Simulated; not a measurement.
# ¹⁷O field gradient and asymmetry at the Si–O–Si bridge of hemimorphite, Zn₂SiH₂O₅, from the bond angle

In ¹⁷O NMR of silicates, the quadrupole coupling and asymmetry of a bridging oxygen are often read as a measure of the Si–O–Si angle. Hemimorphite, whose Si₂O₇ groups each contain one such bridge, allows the reading to be tested in a crystal where the angle is known. How much of the field gradient does the angle alone determine?

## From hybrids to the field gradient

The Townes–Dailey picture keeps only the imbalance among the populations $N_i$ of the three oxygen 2p orbitals:

$$V_{ii}\propto-\left[N_i-\tfrac12(N_j+N_k)\right].$$

Filled shells and distant charges are dropped. Two equivalent hybrids, each with s character $a$, are assumed to point exactly along the bonds, which enclose the angle $\Omega$. Their orthogonality requires $a+(1-a)\cos\Omega=0$, so

$$a=\frac{\cos\Omega}{\cos\Omega-1}.$$

The in-plane lone pair takes the remaining s character, $1-2a$, and the out-of-plane lone pair is pure p. Both lone pairs are taken as full, with 2 electrons each, while each bond orbital holds $2-\delta$ electrons on oxygen. Projecting the missing charge on the axes gives p holes of

- $\delta$ along the Si–Si direction,
- $\delta(1-2a)$ along the bisector of the angle,
- 0 out of the plane.

For angles above the tetrahedral one, the largest component lies along Si–Si:

$$|V_{zz}|=K\left(\tfrac12+a\right),\qquad \eta=\frac{3(1-2a)}{1+2a}.$$

The constant $K$ contains $\delta$ and the mean inverse cube of the 2p radius. It is assumed to be the same for all Si–O–Si bridges. The asymmetry $\eta$ is free of it.

Two limits check the result. A straight bridge has $a=1/2$, hence $\eta=0$ and $|V_{zz}|=K$. At the tetrahedral angle $a=1/4$ and $\eta=1$.

## The numbers for hemimorphite

The constant $K$ is fixed on one bridging oxygen in a computer model of BaSiO₃ glass, a periodic cell of 40 atoms. The starting structure of one or more of the runs came from the Crystallography Open Database.

| quantity | symbol | value | unit | origin |
| --- | --- | --- | --- | --- |
| Si–O–Si angle | $\Omega$ | 149.6 | degrees | from the cell |
| mean Si–O bond length | $d$ | 1.629 | Å | from the cell |
| angle at the calibration site | $\Omega_a$ | 128.6 | degrees | from the cell |
| mean bond length there | $d_a$ | 1.671 | Å | from the cell |
| computed V_zz there, magnitude | $∣V_a∣$ | 7.526 | 10²¹ V/m² | computed [1] |
| quadrupole moment of ¹⁷O | $Q$ | −0.02558 | barn | tabulated nuclear quadrupole moment (Pyykkö's 2018 table) |

[1] Computed: unnamed code, PBEsol, k mesh 2×2×2, field gradient with PAW reconstruction, scalar-relativistic, melt-quenched model relaxed by DFT.

Constants: $h$ = 4.1357×10⁻¹⁵ eV s.

**Hybridisation.** The angle gives

$$\cos\Omega=\cos(149.6\times\pi/180)=-0.8625,$$

$$a=\frac{-0.8625}{-0.8625-1}=0.4631.$$

**Asymmetry.** No calibration is needed:

$$\eta=\frac{3(1-2\times0.4631)}{1+2\times0.4631}=0.11.$$

**Calibration.** At the glass site $\cos\Omega_a=-0.6239$, so

$$a_a=\frac{-0.6239}{-0.6239-1}=0.3842,$$

$$K=\frac{|V_a|}{\tfrac12+a_a}=\frac{7.526\times10^{21}}{0.5+0.3842}=8.512\times10^{21}\ \mathrm{V/m^2}.$$

**Field gradient.** For the bridge in hemimorphite,

$$|V_{zz}|=8.512\times10^{21}\times(0.5+0.4631)=8.20\times10^{21}\ \mathrm{V/m^2}.$$

**Coupling constant.** One barn is $10^{-28}\ \mathrm{m^2}$. With $h$ in eV s, the elementary charge in $|C_Q|=e|Q||V_{zz}|/h$ is absorbed in the unit:

$$|C_Q|=\frac{2.558\times10^{-30}\times8.20\times10^{21}}{4.1357\times10^{-15}}\ \mathrm{Hz}=5.07\ \mathrm{MHz}.$$

| quantity | estimate | reference | unit | estimate less reference |
| --- | --- | --- | --- | --- |
| ∣V_zz∣ | 8.20 | 8.61 (a) | 10²¹ V/m² | −0.41 (−4.8 %) |
| asymmetry parameter | 0.11 | 0.31 (a) | – | −0.200 |

(a) Full calculation: unnamed code, PBEsol, k mesh 4×4×4, smearing 0.02 eV, field gradient with PAW reconstruction, scalar-relativistic, positions as given in the measured cell.

## What the comparison shows

The reference is a density-functional calculation with the PBEsol functional, not a measurement. It uses the same measured cell from which the angle was taken, so an error in that angle cannot explain the differences.

**The gradient** is 4.8 % too low, but most of its size comes from the calibration. The real test is the rise from the glass site to the crystal: the model gives $0.67\times10^{21}$ V/m², the full calculations about $1.1\times10^{21}$ V/m². The model thus finds the right direction and about six tenths of the change.

A likely reason is that $\delta$ itself varies with angle and bond length. Empirical fits allow for this by raising $\tfrac12+a$ to a power near two. Here a square would increase the estimate by a further 9 % or so, moving it from about 5 % below the reference to about 4 % above. The correction therefore has the right sign and sufficient size.

Two sites cannot prove that the angle is responsible, however. The mean Si–O bond is also 0.042 Å shorter in hemimorphite, and its effect is not separated from that of the angle here. Barium ions near the glass bridge may lower its gradient. This is a conjecture; it would make $K$ too small for hemimorphite, where zinc is not bonded to the bridging oxygen.

**The asymmetry** fails: 0.11 against 0.31. In terms of the p holes, $\eta$ is roughly $3/2$ times the difference between the bisector and out-of-plane holes, divided by $\delta$. The model makes this difference only about $0.07\,\delta$, whereas the reference value would require about $0.2\,\delta$. An extra hole of roughly a tenth of $\delta$ along the bisector would suffice. The full calculation agrees with the model on the order of the axes: the smallest component lies along the bisector. Unequal π donation from the lone pairs to silicon can produce such a hole. Bent bonds and distant charges can also change $\eta$, and the value of $\eta$ alone does not separate these causes.

The angle alone therefore gives a useful estimate of the gradient once a similar site is known, but not of the asymmetry. The reverse reading is worse. The reference gradient, $8.61\times10^{21}$ V/m², exceeds $K$, the model's value for a straight bridge, so this calibration assigns it no angle at all. The reference asymmetry would give an angle more than ten degrees too small.

## Which input limits the accuracy

For the coupling constant it is the calibration gradient: $|C_Q|$ is proportional to $|V_a|$, so an error of 10 % in one is an error of 10 % in the other. At oxygen, the program used here gives gradients some per cent, up to nearly a tenth, above those of VASP, and ABINIT lies below VASP by about as much again. This cancels when the two gradients are compared, but it remains in the 5.07 MHz. Thermal motion of the bridging oxygen, absent from the static structure, further lowers a measured coupling.

The angle matters much less. One degree at the hemimorphite bridge changes $|C_Q|$ by about 0.3 % and $\eta$ by about 0.01. For $\eta$, the limit is set by what the model leaves out, and a better angle would not remove it.

Measured cost of this study's runs, whether or not they are used above (unnamed code, PBEsol, cutoff 420 eV), on shared hosts:

| run | formula | atoms | k-mesh | hardware | wall time |
| --- | --- | --- | --- | --- | --- |
| SCF and fields at the nuclei | Zn2SiH2O5 | 20 | 4×4×4 | 8 threads of Arm Neoverse V1 | 5.5 s |
| cell relaxation | BaSiO3 | 40 | 2×2×2 | 8 threads of Arm Neoverse N1 | 7.6 min |
| SCF and fields at the nuclei | BaSiO3 | 40 | 2×2×2 | 8 threads of Arm Neoverse N1 | 29 s |
